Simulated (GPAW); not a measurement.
# Ca2RuO4 (Cmce): the O K absorption edge, part 3 of 3

What does one-electron theory with a core hole give for the O K edge of Ca2RuO4 (Cmce)?

GPAW 26.7.0; X-ray absorption from dipole matrix elements to empty bands, plane-wave PAW LDA.

So far. Step 4 (Spectrum with XCH, O atom 7): Main maxima below 24 eV (height): 0.1 eV (0.54), 2.0 eV (1.28), 4.5 eV (1.57), 9.1 eV (1.03) and 12.2 eV (1.96). A K edge sees empty p states; the first features are O p mixed into the empty d states of the Ru neighbours, and the broad ones above probably into the cations' higher empty bands. Step 4 (Spectrum with XCH, O atom 7): The total-energy difference is 533.67 eV.

**5. Spectrum with XCH, O atom 11**

The holes are 5.3 Å apart. The excited electron is kept in the cell, where it fills the lowest empty states and screens the hole. After the field has converged, empty bands are computed with the density fixed and the dipole matrix elements are summed.

The absorber has 1 Ru at 2.09 Å, 1 Ca at 2.28 Å and 4 Ca at 2.67 Å (distorted octahedral, site symmetry 2).

Contents of xas.py:

```python
import numpy as np
from ase import Atoms
from ase.parallel import parprint, paropen
from gpaw import GPAW, PW, FermiDirac, Mixer, MixerDif, setup_paths
from gpaw.test import gen
setup_paths.insert(0, '.')
gen('O', name='fch1s', xcname='LDA', corehole=(1, 0, 1), write_xml=True)
from gpaw.mpi import world
world.barrier()

atoms = Atoms('Ru2Ca4O8',
    cell=[[0, 5.335132, 0],
     [0, 0, 5.338418],
     [6.304823, -2.667566, 0]],
    scaled_positions=[[0.5, 0.5, 0],
     [0, 0, 0],
     [0.346378, 0, 0.692756],
     [0.153622, 0.5, 0.307244],
     [0.846378, 0.5, 0.692756],
     [0.653622, 0, 0.307244],
     [0.318881, 0.818696, 0],
     [0.181119, 0.318696, 0],
     [0.681119, 0.181304, 0],
     [0.818881, 0.681304, 0],
     [0.834062, 0, 0.668124],
     [0.665938, 0.5, 0.331876],
     [0.165938, 0, 0.331876],
     [0.334062, 0.5, 0.668124]],
    pbc=True)
atoms.calc = calc = GPAW(legacy_gpaw=True, mode=PW(500, force_complex_dtype=True), xc='LDA', setups={10: 'fch1s'},
    kpts={'size': (4, 3, 4), 'gamma': True}, occupations=FermiDirac(0.1),
    charge=-1, mixer=Mixer(0.1, 5, 50), maxiter=150,
    convergence={'density': 0.0001, 'eigenstates': 1e-6}, txt='scf.txt')
energy = atoms.get_potential_energy() + calc.get_reference_energy()
ef = calc.get_fermi_level()
out = dict(energy=energy, fermi=ef, forces=atoms.get_forces().tolist())
parprint(f'all-electron energy {energy:.4f} eV, Fermi level {ef:.4f} eV')
ev = np.array([[calc.get_eigenvalues(k, s) for k in range(len(calc.get_ibz_k_points()))] for s in range(calc.get_number_of_spins())])
out['homo'], out['lumo'], out['counts'] = ev[ev < ef].max(), ev[ev > ef].min(), sorted(set((ev < ef).sum((0, 2)).tolist()))
out['filled'] = (ev[:, 0] < ef).sum(1).tolist()

from ase.units import Ha
from gpaw.xas import dipole_matrix_elements
nb = int(calc.get_number_of_electrons() / 2) + 120
top, nb = nb, nb + 8 + nb // 12
nscf = calc.fixed_density(kpts={'size': (4, 4, 4), 'gamma': True}, nbands=nb,
    convergence={'bands': top, 'eigenstates': 5e-3}, maxiter=60, txt='nscf.txt')
cell = atoms.cell.array
ops = [cell.T @ U.T @ np.linalg.inv(cell.T) for U in nscf.wfs.kd.symmetry.op_scc]
E = np.arange(-6, 34, 0.1)
fwhm = np.interp(E, [4, 25], [0.9, 3.5])
Y, X, zero, highest = 0, 0, 1e9, 1e9
for spin in range(nscf.get_number_of_spins()):
    wfs = nscf.wfs
    mine = wfs.bd.get_slice()  # this rank's bands
    A = dipole_matrix_elements(wfs.setups[10])
    eps = np.zeros((wfs.kd.nibzkpts, nb))
    d = np.zeros((3, A.shape[1], wfs.kd.nibzkpts, nb), complex)
    for kpt in wfs.kpt_u:
        if kpt.s == spin and 10 in kpt.P_ani:
            eps[kpt.k, mine] = kpt.eps_n * Ha
            d[:, :, kpt.k, mine] = (kpt.weight * wfs.nspins / 2) ** 0.5 * np.inner(A, kpt.P_ani[10])
    world.sum(eps)
    world.sum(d)
    T = np.einsum('amkn,bmkn->abkn', d, d.conj()).real
    T = sum(np.einsum('ai,ijkn,bj->abkn', R, T, R) for R in ops) / len(ops)
    empty = eps > ef
    zero, highest = min(zero, eps[empty].min()), min(highest, eps[:, top - 1].min())
    lines = [(eps, T, empty)] if spin == 0 else lines + [(eps, T, empty)]
for eps, T, empty in lines:
    f = np.einsum('aakn->akn', T).reshape(3, -1)
    x = eps.ravel() - zero
    w = np.interp(x, E, fwhm) / 2.35482
    g = np.exp(-0.5 * ((E[:, None] - x) / w) ** 2) / (w * (2 * np.pi) ** 0.5)
    Y = Y + (f * empty.ravel()) @ g.T
    X = X + (f * ~empty.ravel()) @ g.T
out.update(E=E.round(2).tolist(), xas=Y.tolist(), xes=X.tolist(), zero=zero, valid=highest - zero, nk=len(eps), nb=nb)
for i in range(0, len(E), 10):
    parprint(f'{E[i]:7.2f}', *(f'{v:10.3e}' for v in Y[:, i]))
import json
with paropen('out.json', 'w') as f:
    json.dump(out, f)
```

Run with:

```console
$ OMP_NUM_THREADS=1 mpirun -n 4 gpaw python xas.py
```

Numbers of over 12 decimals in the logs are rounded to 6 here.

Output:

```text
Input parameters:
  charge: -1
  convergence: {density: 0.0001,
                eigenstates: 1e-06}
  kpts: {gamma: True,
         size: (4, 3, 4)}
  maxiter: 150
  mixer: {backend: pulay,
          beta: 0.1,
          method: separate,
          nmaxold: 5,
          weight: 50}
  mode: {ecut: 500.0,
         force_complex_dtype: True,
         name: pw}
  occupations: {fixmagmom: False,
[...]
warnings.warn('Using symmetrized grid: ({},{},{}).\n'.format(*N_c))
<dir> UserWarning: Initial realspace grid (28,28,36) inconsistent with symmetries.
  warnings.warn(
<dir> UserWarning: Using symmetrized grid: (36,28,36).

  warnings.warn('Using symmetrized grid: ({},{},{}).\n'.format(*N_c))
all-electron energy -335908.9743 eV, Fermi level 7.4302 eV
[...]
32.00  7.919e-05  4.851e-05  4.887e-05
  33.00  6.259e-05  4.068e-05  4.083e-05
[key lines of the parts left out:]
Converged after 18 iterations.
Dipole moment: (0.087776, 0.228182, -0.000000) |e|*Ang
Free energy:   -124.042396
Fermi level: 7.43018
```

It took 1.8 min on 4 MPI ranks of Intel Xeon Platinum 8488C (Sapphire Rapids), shared host; peak memory 0.5 GiB.

The O K spectrum, O atom 11, excited-electron core hole (neutral cell) (energy from the lowest empty level; intensity scaled to a mean of 1 over the first 20 eV; polarised curves are means over the symmetry-equivalent atoms):

```tsv
E (eV)	isotropic	ε ∥ x	ε ∥ y	ε ∥ z
-2.0	0.00	0.00	0.00	0.00
-1.4	0.00	0.00	0.00	0.00
-0.8	0.00	0.00	0.01	0.01
-0.2	0.05	0.03	0.06	0.06
0.4	0.11	0.17	0.08	0.08
1.0	0.66	1.81	0.10	0.06
1.6	1.29	3.29	0.28	0.30
2.2	1.42	1.68	1.26	1.31
2.8	2.91	1.59	3.66	3.48
3.4	2.17	1.27	2.62	2.62
4.0	1.10	0.53	1.43	1.35
4.6	1.42	0.86	1.69	1.73
5.2	1.27	1.44	1.13	1.24
5.8	0.95	1.75	0.52	0.57
6.4	0.67	1.09	0.47	0.45
7.0	0.82	0.95	0.77	0.73
7.6	1.05	1.22	0.98	0.96
8.2	1.19	1.33	1.12	1.13
8.8	1.16	1.21	1.13	1.15
9.4	1.06	1.16	1.01	1.02
10.0	1.03	1.32	0.89	0.88
10.6	1.07	1.61	0.81	0.79
11.2	1.10	1.80	0.75	0.75
11.8	1.08	1.75	0.73	0.75
12.4	0.97	1.47	0.72	0.73
13.0	0.79	1.06	0.66	0.65
13.6	0.62	0.70	0.58	0.57
14.2	0.52	0.50	0.53	0.54
14.8	0.50	0.44	0.52	0.53
15.4	0.52	0.46	0.54	0.55
16.0	0.56	0.50	0.59	0.58
16.6	0.61	0.51	0.66	0.66
17.2	0.67	0.47	0.77	0.77
17.8	0.77	0.42	0.94	0.94
18.4	0.89	0.39	1.14	1.14
19.0	1.02	0.38	1.34	1.33
19.6	1.11	0.38	1.47	1.47
20.2	1.13	0.40	1.49	1.50
20.8	1.09	0.44	1.41	1.41
21.4	1.01	0.52	1.25	1.25
22.0	0.93	0.62	1.09	1.08
22.6	0.87	0.72	0.95	0.93
23.2	0.82	0.80	0.83	0.82
23.8	0.77	0.84	0.74	0.73
24.4	0.72	0.84	0.66	0.67
25.0	0.69	0.83	0.61	0.62
25.6	0.67	0.83	0.59	0.60
26.2	0.69	0.86	0.61	0.62
26.8	0.74	0.91	0.66	0.66
27.4	0.81	0.99	0.73	0.72
28.0	0.90	1.10	0.80	0.80
28.6	0.99	1.23	0.88	0.87
29.2	1.08	1.37	0.94	0.93
29.8	1.14	1.49	0.97	0.97
30.4	1.16	1.55	0.97	0.97
31.0	1.12	1.51	0.92	0.93
31.6	1.03	1.40	0.85	0.85
```

Main maxima below 24 eV (height): 1.6 eV (1.29), 3.0 eV (3.11), 4.7 eV (1.43), 8.4 eV (1.20), 11.3 eV (1.10) and 20.1 eV (1.13). 

The total-energy difference is 533.38 eV. With the free-atom term of -8.83 eV for this edge, the photon energy is 524.55 eV.

**6. Site by site**

```tsv
atom	surroundings	onset shift (eV)	energy of the highest intensity below 16 eV
7	2 Ru at 1.96 Å and 2 Ca at 2.37 Å (4-fold, site symmetry m)	+0.00	12.2
11	1 Ru at 2.09 Å, 1 Ca at 2.28 Å and 4 Ca at 2.67 Å (distorted octahedral, site symmetry 2)	-0.30	3.0
```

On one energy scale, from the first site's zero:

```tsv
E (eV)	atom 7	atom 11
-2.0	0.00	0.00
-1.0	0.01	0.01
0.0	0.53	0.09
1.0	0.19	1.13
2.0	1.28	1.59
3.0	1.11	2.53
4.0	1.32	1.30
5.0	1.44	1.22
6.0	1.17	0.69
7.0	0.79	0.94
8.0	0.79	1.20
9.0	1.02	1.08
10.0	0.98	1.05
11.0	1.32	1.10
12.0	1.94	1.00
13.0	1.63	0.70
14.0	0.99	0.51
15.0	0.84	0.51
16.0	0.82	0.58
17.0	0.68	0.69
18.0	0.57	0.87
19.0	0.56	1.07
20.0	0.57	1.13
21.0	0.55	1.02
22.0	0.52	0.90
23.0	0.51	0.81
24.0	0.53	0.73
25.0	0.58	0.68
26.0	0.68	0.70
27.0	0.79	0.80
28.0	0.87	0.95
29.0	0.93	1.09
30.0	0.98	1.16
31.0	1.05	1.08
32.0	1.11	0.90
```

**7. Results**

| Quantity | Value |
| --- | --- |
| absorber and edge | O K, atom 7 of the ground-state input (counted from 1) |
| surroundings | 2 Ru at 1.96 Å and 2 Ca at 2.37 Å (4-fold, site symmetry m) |
| highest intensity below 16 eV | 12.2 eV above the zero, height 1.96 |
| photon energy of the zero, with the added terms | 524.8 eV (raw 533.7 eV; LDA puts this hole about 4 eV below PBE, itself good to a few eV) |

In words: The O K edge of atom 7, with 2 Ru at 1.96 Å and 2 Ca at 2.37 Å (4-fold, site symmetry m), has its highest intensity of the first 16 eV at 12.2 eV above the zero, near 537 eV in photon energy (LDA puts this hole about 4 eV below PBE, itself good to a few eV), 2.0 times the mean level of the first 20 eV (Gaussian full width 0.9 eV up to 4 eV, rising linearly to 3.5 eV at 25 eV). The O K spectra of the 2 sites differ in shape by up to 47 % r.m.s. after the best shift, and their zeros spread over 0.30 eV. At the O K edge of atom 7 polarisation matters most near 2.0 eV, where the curves differ by 1.9 on this scale. 1 further run of this session is left out of this account as redundant. The unit cell's mesh shows no gap over 0.35 eV. That is right for a metallic compound; for a small-gap or correlated insulator it would be the fault of the functional or of the assumed magnetic order, and the hole would be screened too well. The holes are only 5.3 Å apart, so the shape is probably not converged with cell size; no larger cell was run here. The mesh is coarse (0.32 Å⁻¹ between points), so small maxima may be mesh ripples. Lifetime broadening is put in by hand, and intensities beyond about 20 eV depend on it and on the partial waves; weight that the partial waves miss at high energy is lost. The structure is a computed Materials Project entry and may be a hypothetical form.

[Banner, clock and machine lines of the logs are left out without a mark of their own.]

[Logs are printed without paths, hosts, clocks, repeated set-up lines and the standing remarks that a program may print on its own settings, such as how far it seeks lower states.]

[Hosts, paths, dates, database ids (printed as entryN), source tags and the programs' standing remarks are cut or masked in the printed files.]

[Lists of maxima count a maximum above −3 eV only where it reaches 4 % of the highest in the window and stands out from its surroundings by 2 % of it (1.5 % where it reaches 55 %); shoulders and weaker maxima are passed over, and of the rest the first, up to two pre-edge ones and the few strongest are named.]
